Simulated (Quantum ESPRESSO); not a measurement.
# Monolayer T-HfS2: surface electronic structure, part 4 of 6

Wanted: the bands by layer, the work function or ionisation potential, and valence spectra of monolayer T-HfS2.

Quantum ESPRESSO 7.5; DFT, PBEsol, plane waves, ultrasoft GBRV pseudopotentials, scalar-relativistic (the session's first sound run).

So far, gap on the k-mesh (eV): step 2 (relaxing the atoms) 1.30; step 3 (self-consistent run) 1.31.

### 6. With spin–orbit coupling: self-consistent run

This step: DFT, PBEsol, plane waves, norm-conserving PseudoDojo pseudopotentials, with spin-orbit coupling (Quantum ESPRESSO 7.5).

Spin–orbit coupling splits and shifts levels of heavy atoms, so the bands are solved again with spinors.

Contents of scf.in:

```
&control
  calculation = 'scf'
  prefix = 'pes'
  outdir = './tmp'
  pseudo_dir = './pp'
  tprnfor = .true.
/
&system
  ibrav = 0
  nat = 3
  ntyp = 2
  ecutwfc = 58.0
  ecutrho = 232.0
  occupations = 'smearing'
  nbnd = 40
  smearing = 'fd'
  degauss = 0.00147
  noncolin = .true.
  lspinorb = .true.
/
&electrons
  conv_thr = 1.8e-08
  mixing_beta = 0.3
  electron_maxstep = 120
  mixing_mode = 'local-TF'
/
ATOMIC_SPECIES
S 32.0600 S.upf
Hf 178.4900 Hf.upf
CELL_PARAMETERS angstrom
 3.639663910 0.000000000 0.000000000
 -1.819831950 3.152039930 0.000000000
 0.000000000 0.000000000 17.858804400
ATOMIC_POSITIONS crystal
S 0.333333330 0.666666670 0.579537570
Hf 0.000000000 0.000000000 0.500000000
S 0.666666670 0.333333330 0.420462430
K_POINTS automatic
12 12 1 0 0 0
```

The run is started by

```sh
$ OMP_NUM_THREADS=1 mpirun -n 4 pw.x -nk 4 -in scf.in > scf.out
```

Log:

```text
[banner, memory and clock lines left out]
Program PWSCF v.7.5 starts

          URL

     Message from routine setup:
     using ibrav=0 with symmetry is DISCOURAGED, use correct ibrav instead

     G-vector sticks info

     bravais-lattice index     =            0
     lattice parameter (alat)  =       6.8780  a.u.
     unit-cell volume          =    1382.6173 (a.u.)^3
     number of atoms/cell      =            3
     number of atomic types    =            2
     number of electrons       =        24.00
     number of Kohn-Sham states=           40
     kinetic-energy cutoff     =      58.0000  Ry
     charge density cutoff     =     232.0000  Ry
     scf convergence threshold =      1.8E-08
     mixing beta               =       0.3000
     number of iterations used =            8  local-TF  mixing
     Exchange-correlation= PBESOL
                           (   1   4  10   8   0   0   0)
     Non magnetic calculation with spin-orbit

     celldm(1)=   6.877968  celldm(2)=   0.000000  celldm(3)=   0.000000
     celldm(4)=   0.000000  celldm(5)=   0.000000  celldm(6)=   0.000000

     crystal axes: (cart. coord. in units of alat)
               a(1) = (   1.000000   0.000000   0.000000 )
               a(2) = (  -0.500000   0.866025   0.000000 )
               a(3) = (   0.000000   0.000000   4.906718 )

     reciprocal axes: (cart. coord. in units 2 pi/alat)
               b(1) = (  1.000000  0.577351 -0.000000 )
               b(2) = (  0.000000  1.154701  0.000000 )
               b(3) = (  0.000000 -0.000000  0.203802 )

     PseudoPot. # 1 for S  read from file:
     ./pp/S.upf
     Pseudo is Norm-conserving + core correction, Zval =  6.0
     Generated using ONCVPSP code by D. R. Hamann
     Using radial grid of 1146 points, 10 beta functions with:
                l(1) =   0
                l(2) =   0
                l(3) =   1
                l(4) =   1
                l(5) =   1
                l(6) =   1
                l(7) =   2
                l(8) =   2
                l(9) =   2
               l(10) =   2

     PseudoPot. # 2 for Hf read from file:
     ./pp/Hf.upf
     Pseudo is Norm-conserving + core correction, Zval = 12.0
     Generated using ONCVPSP code by D. R. Hamann
     Using radial grid of 1696 points, 14 beta functions with:
                l(1) =   0
                l(2) =   0
                l(3) =   1
                l(4) =   1
                l(5) =   1
                l(6) =   1
                l(7) =   2
                l(8) =   2
                l(9) =   2
               l(10) =   2
               l(11) =   3
               l(12) =   3
               l(13) =   3
               l(14) =   3

     atomic species   valence    mass     pseudopotential
     S                 6.00    32.06000     S ( 1.00)
     Hf               12.00   178.49000     Hf( 1.00)

     12 Sym. Ops., with inversion, found

   Cartesian axes

     site n.     atom                  positions (alat units)
         1        S      tau(   1) = (  -0.0000000   0.5773500   2.8436274  )
         2        Hf     tau(   2) = (   0.0000000   0.0000000   2.4533590  )
         3        S      tau(   3) = (   0.5000000   0.2886750   2.0630906  )

     number of k points=    19  Fermi-Dirac smearing, width (Ry)=  0.0015
                       cart. coord. in units 2pi/alat
        k(    1) = (   0.0000000   0.0000000   0.0000000), wk =   0.0069444
        k(    2) = (   0.0000000   0.0962251   0.0000000), wk =   0.0416667
        k(    3) = (   0.0000000   0.1924502   0.0000000), wk =   0.0416667
        k(    4) = (   0.0000000   0.2886753   0.0000000), wk =   0.0416667
        k(    5) = (   0.0000000   0.3849004   0.0000000), wk =   0.0416667
        k(    6) = (   0.0000000   0.4811254   0.0000000), wk =   0.0416667
        k(    7) = (   0.0000000  -0.5773505   0.0000000), wk =   0.0208333
        k(    8) = (   0.0833333   0.1443376   0.0000000), wk =   0.0416667
        k(    9) = (   0.0833333   0.2405627   0.0000000), wk =   0.0833333
        k(   10) = (   0.0833333   0.3367878   0.0000000), wk =   0.0833333
        k(   11) = (   0.0833333   0.4330129   0.0000000), wk =   0.0833333
        k(   12) = (   0.0833333   0.5292380   0.0000000), wk =   0.0833333
        k(   13) = (   0.1666667   0.2886753   0.0000000), wk =   0.0416667
        k(   14) = (   0.1666667   0.3849004   0.0000000), wk =   0.0833333
        k(   15) = (   0.1666667   0.4811254   0.0000000), wk =   0.0833333
        k(   16) = (   0.1666667   0.5773505   0.0000000), wk =   0.0416667
        k(   17) = (   0.2500000   0.4330129   0.0000000), wk =   0.0416667
        k(   18) = (   0.2500000   0.5292380   0.0000000), wk =   0.0833333
        k(   19) = (   0.3333333   0.5773505   0.0000000), wk =   0.0138889

     Dense  grid:    82591 G-vectors     FFT dimensions: (  36,  36, 180)

     Initial potential from superposition of free atoms

     starting charge      23.9982, renormalised to      24.0000

     negative rho (up, down):  3.369E-05 0.000E+00
     Starting wfcs are   36 randomized atomic wfcs +    4 random wfcs

     per-process dynamical memory:   183.8 Mb

     Self-consistent Calculation

     iteration #  1     ecut=    58.00 Ry     beta= 0.30
     Davidson diagonalization with overlap
     ethr =  1.00E-02,  avg # of iterations =  6.4

     Threshold (ethr) on eigenvalues was too large:
     Diagonalizing with lowered threshold

     Davidson diagonalization with overlap
     ethr =  8.01E-04,  avg # of iterations =  2.1

     negative rho (up, down):  2.875E-08 0.000E+00

     total energy              =    -157.44874988 Ry
     estimated scf accuracy    <       0.19017775 Ry

     iteration #  2     ecut=    58.00 Ry     beta= 0.30
     Davidson diagonalization with overlap
     ethr =  7.92E-04,  avg # of iterations =  1.1

     negative rho (up, down):  7.425E-06 0.000E+00

     total energy              =    -157.40304293 Ry
     estimated scf accuracy    <       0.10429195 Ry

     iteration #  3     ecut=    58.00 Ry     beta= 0.30
     Davidson diagonalization with overlap
     ethr =  4.35E-04,  avg # of iterations =  5.7

     total energy              =    -157.42072811 Ry
     estimated scf accuracy    <       0.00639331 Ry

     iteration #  4     ecut=    58.00 Ry     beta= 0.30
     Davidson diagonalization with overlap
     ethr =  2.66E-05,  avg # of iterations =  7.8

     total energy              =    -157.42027887 Ry
     estimated scf accuracy    <       0.00310473 Ry

     iteration #  5     ecut=    58.00 Ry     beta= 0.30
     Davidson diagonalization with overlap
     ethr =  1.29E-05,  avg # of iterations =  6.0

     total energy              =    -157.42073642 Ry
     estimated scf accuracy    <       0.00057713 Ry

     iteration #  6     ecut=    58.00 Ry     beta= 0.30
     Davidson diagonalization with overlap
     ethr =  2.40E-06,  avg # of iterations =  5.4

     total energy              =    -157.42051615 Ry
     estimated scf accuracy    <       0.00049746 Ry

     iteration #  7     ecut=    58.00 Ry     beta= 0.30
     Davidson diagonalization with overlap
     ethr =  2.07E-06,  avg # of iterations =  9.3

     total energy              =    -157.42059325 Ry
     estimated scf accuracy    <       0.00030433 Ry

     iteration #  8     ecut=    58.00 Ry     beta= 0.30
     Davidson diagonalization with overlap
     ethr =  1.27E-06,  avg # of iterations =  1.1

     negative rho (up, down):  5.441E-04 0.000E+00

     total energy              =    -157.42049006 Ry
     estimated scf accuracy    <       0.00030303 Ry

     iteration #  9     ecut=    58.00 Ry     beta= 0.30
     Davidson diagonalization with overlap
     ethr =  1.26E-06,  avg # of iterations =  6.6

     negative rho (up, down):  2.055E-04 0.000E+00

     total energy              =    -157.42059662 Ry
     estimated scf accuracy    <       0.00006255 Ry

     iteration # 10     ecut=    58.00 Ry     beta= 0.30
     Davidson diagonalization with overlap
     ethr =  2.61E-07,  avg # of iterations =  7.0

     negative rho (up, down):  2.246E-04 0.000E+00

     total energy              =    -157.42060336 Ry
     estimated scf accuracy    <       0.00002496 Ry

     iteration # 11     ecut=    58.00 Ry     beta= 0.30
     Davidson diagonalization with overlap
     ethr =  1.04E-07,  avg # of iterations =  7.6

     negative rho (up, down):  5.475E-05 0.000E+00

     total energy              =    -157.42060530 Ry
     estimated scf accuracy    <       0.00000122 Ry

     iteration # 12     ecut=    58.00 Ry     beta= 0.30
     Davidson diagonalization with overlap
     ethr =  5.09E-09,  avg # of iterations =  5.2

     negative rho (up, down):  5.658E-06 0.000E+00

     total energy              =    -157.42060559 Ry
     estimated scf accuracy    <       0.00000034 Ry

     iteration # 13     ecut=    58.00 Ry     beta= 0.30
     Davidson diagonalization with overlap
     ethr =  1.41E-09,  avg # of iterations =  7.4

     negative rho (up, down):  7.486E-06 0.000E+00

     total energy              =    -157.42060586 Ry
     estimated scf accuracy    <       0.00000009 Ry

     iteration # 14     ecut=    58.00 Ry     beta= 0.30
     Davidson diagonalization with overlap
     ethr =  3.73E-10,  avg # of iterations =  2.3

     negative rho (up, down):  3.249E-06 0.000E+00

     total energy              =    -157.42060583 Ry
     estimated scf accuracy    <       0.00000002 Ry

     iteration # 15     ecut=    58.00 Ry     beta= 0.30
     Davidson diagonalization with overlap
     ethr =  9.93E-11,  avg # of iterations =  2.2

     End of self-consistent calculation

          k = 0.0000 0.0000 0.0000 ( 10407 PWs)   bands (ev):

   -63.6809 -63.6809 -37.9935 -37.9935 -30.2799 -30.2799 -30.1820 -30.1820
   -14.8561 -14.8561 -13.3672 -13.3672  -6.0594  -6.0594  -4.7378  -4.7378
    -4.7010  -4.7010  -2.8416  -2.8416  -2.0763  -2.0763  -1.9329  -1.9329
    -0.0056  -0.0056   0.0309   0.0309   0.8987   0.8987   3.3869   3.3869
     3.8278   3.8278   3.9060   3.9060   3.9198   3.9199   4.5654   4.5654

          k = 0.0000 0.0962 0.0000 ( 10355 PWs)   bands (ev):

   -63.6804 -63.6804 -37.9958 -37.9958 -30.2813 -30.2813 -30.1928 -30.1928
   -14.7740 -14.7740 -13.3758 -13.3758  -5.9719  -5.9719  -4.8874  -4.8874
    -4.6729  -4.6729  -2.6996  -2.6996  -2.5098  -2.5098  -2.1970  -2.1970
     0.0499   0.0499   0.2732   0.2732   1.0608   1.0608   3.3185   3.3185
     3.6275   3.6275   3.8140   3.8140   4.2446   4.2446   4.6892   4.6905

          k = 0.0000 0.1925 0.0000 ( 10349 PWs)   bands (ev):

   -63.6793 -63.6793 -38.0022 -38.0022 -30.2878 -30.2878 -30.2191 -30.2191
   -14.5430 -14.5430 -13.3984 -13.3984  -5.7393  -5.7393  -5.1832  -5.1832
    -4.5624  -4.5624  -3.5355  -3.5355  -2.6211  -2.6211  -2.4027  -2.4027
    -0.0844  -0.0844   0.7992   0.7992   1.4201   1.4201   2.9517   2.9517
     3.7467   3.7467   4.1873   4.1873   4.7013   4.7013   5.0904   5.0905

          k = 0.0000 0.2887 0.0000 ( 10308 PWs)   bands (ev):

   -63.6777 -63.6777 -38.0109 -38.0109 -30.3081 -30.3081 -30.2428 -30.2428
[...]
k = 0.0000 0.3849 0.0000 ( 10308 PWs)   bands (ev):

[...]
k = 0.0000 0.4811 0.0000 ( 10310 PWs)   bands (ev):

[...]
k = 0.0000-0.5774 0.0000 ( 10294 PWs)   bands (ev):

[...]
k = 0.0833 0.1443 0.0000 ( 10341 PWs)   bands (ev):

[...]
k = 0.0833 0.2406 0.0000 ( 10326 PWs)   bands (ev):

[...]
k = 0.0833 0.3368 0.0000 ( 10287 PWs)   bands (ev):

[...]
k = 0.0833 0.4330 0.0000 ( 10291 PWs)   bands (ev):

[...]
k = 0.0833 0.5292 0.0000 ( 10295 PWs)   bands (ev):

[...]
k = 0.1667 0.2887 0.0000 ( 10321 PWs)   bands (ev):

[...]
k = 0.1667 0.3849 0.0000 ( 10296 PWs)   bands (ev):

[...]
k = 0.1667 0.4811 0.0000 ( 10296 PWs)   bands (ev):

[...]
k = 0.1667 0.5774 0.0000 ( 10312 PWs)   bands (ev):

[...]
k = 0.2500 0.4330 0.0000 ( 10306 PWs)   bands (ev):

[...]
k = 0.2500 0.5292 0.0000 ( 10316 PWs)   bands (ev):

[...]
-4.9928  -4.9928  -4.0539  -4.0539  -3.8971  -3.8971  -3.4577  -3.4577
     0.5719   0.5719   1.4738   1.4738   1.9422   1.9422   3.5918   3.5918
     4.5685   4.5685   5.9374   5.9374   6.2534   6.2534   6.8859   6.8860

          k = 0.3333 0.5774 0.0000 ( 10254 PWs)   bands (ev):

   -63.6736 -63.6736 -38.0325 -38.0325 -30.3613 -30.3613 -30.2984 -30.2984
   -13.4078 -13.4078 -13.3104 -13.3104  -5.7863  -5.7863  -5.5811  -5.5811
    -5.3902  -5.3902  -3.8536  -3.8536  -3.8200  -3.8200  -3.7205  -3.7205
     0.6979   0.6979   1.5581   1.5581   1.7928   1.7928   3.9516   3.9516
     4.0255   4.0255   6.0565   6.0565   7.0588   7.0591   7.3789   7.3796

     the Fermi energy is    -1.3530 ev

!    total energy              =    -157.42060584 Ry
     estimated scf accuracy    <          2.9E-09 Ry
     smearing contrib. (-TS)   =      -0.00000000 Ry
     internal energy E=F+TS    =    -157.42060584 Ry

     The total energy is F=E-TS. E is the sum of the following terms:
     one-electron contribution =    -629.29158788 Ry
     hartree contribution      =     313.96801259 Ry
     xc contribution           =     -40.98676987 Ry
     ewald contribution        =     198.88973932 Ry

     convergence has been achieved in  15 iterations

     Forces acting on atoms (cartesian axes, Ry/au):

     atom    1 type  1   force =    -0.00000000    0.00000000    0.00134337
     atom    2 type  2   force =     0.00000000   -0.00000000    0.00000000
     atom    3 type  1   force =     0.00000000   -0.00000000   -0.00134337

     Total force =     0.001900     Total SCF correction =     0.000132

     XML data file, charge density, pseudopotentials, collected wavefunctions

                                        0.00s GPU  (     546 calls)
```

Elapsed: 2.1 min, on 4 MPI ranks of Arm Neoverse V2, shared host; 8.4 min of CPU time.

This step gave:

- free energy: -2141.8165 eV
- Fermi energy: -1.353 eV
- gap on the k-mesh: 1.229 eV

### 7. With spin–orbit coupling: planar potential

pp.x writes the bare plus Hartree potential and average.x takes its planar mean, whose flat part in the vacuum is the vacuum level.

Contents of pp.in:

```
&inputpp
  prefix = 'pes'
  outdir = './tmp'
  filplot = 'v.dat'
  plot_num = 11
/
```

Contents of average.in:

```
1
v.dat
1.0
400
3
3.779
```

The run is started by

```sh
$ OMP_NUM_THREADS=1 pp.x -in pp.in > pp.out
$ OMP_NUM_THREADS=1 average.x < average.in > average.out
```

Log:

```text
[banner, memory and clock lines left out]
Program POST-PROC v.7.5 starts

          URL

     ./tmp/pes.save/

     IMPORTANT: XC functional enforced from input :
     Exchange-correlation= PBESOL
                           (   1   4  10   8   0   0   0)
     Any further DFT definition will be discarded
     Please, verify this is what you really want

     G-vector sticks info

     Calling punch_plot, plot_num =  11
     Writing data to file  v.dat
     Message from routine chdens:
     namelist plot not found or invalid, exiting
```

The job ended after 1.5 s (1 MPI rank).

Numbers from this step:

```
ionisation potential, upper face                                    : 6.336 eV
upper vacuum level less the lowest empty level (Kohn–Sham affinity) : 5.107 eV
ionisation potential, lower face                                    : 6.336 eV
```

From the valence-band maximum. Planar mean, electrostatic potential against z:

| z (Å) | planar mean, electrostatic potential (eV) |
| --- | --- |
| 0.0 | 6.34 |
| 0.5 | 6.34 |
| 1.0 | 6.34 |
| 1.5 | 6.34 |
| 2.0 | 6.34 |
| 2.5 | 6.34 |
| 3.0 | 6.34 |
| 3.5 | 6.34 |
| 4.0 | 6.34 |
| 4.5 | 6.33 |
| 5.0 | 6.32 |
| 5.5 | 6.27 |
| 6.0 | 6.01 |
| 6.5 | 4.69 |
| 7.0 | -1.17 |
| 7.5 | -9.48 |
| 8.0 | -6.55 |
| 8.5 | -11.4 |
| 9.0 | -17.5 |
| 9.5 | -8.56 |
| 10.0 | -7.73 |
| 10.5 | -8.14 |
| 11.0 | 1.30 |
| 11.5 | 5.29 |
| 12.0 | 6.13 |
| 12.5 | 6.29 |
| 13.0 | 6.33 |
| 13.5 | 6.33 |
| 14.0 | 6.34 |
| 14.5 | 6.34 |
| 15.0 | 6.34 |
| 15.5 | 6.34 |
| 16.0 | 6.34 |
| 16.5 | 6.34 |
| 17.0 | 6.34 |
| 17.5 | 6.34 |

[end of part 4 of 6]

[Logs are printed without paths, hosts, clocks, repeated set-up lines and the standing remarks that a program may print on its own settings, such as how far it seeks lower states.]

[Hosts, paths, dates, database ids (printed as entryN), source tags and the programs' standing remarks are cut or masked in the printed files.]

[Maps of the electrostatic potential energy from the unnamed code leave out the sawtooth potential of an applied field or a dipole correction, so their vacuum need not be flat; work functions include it.]
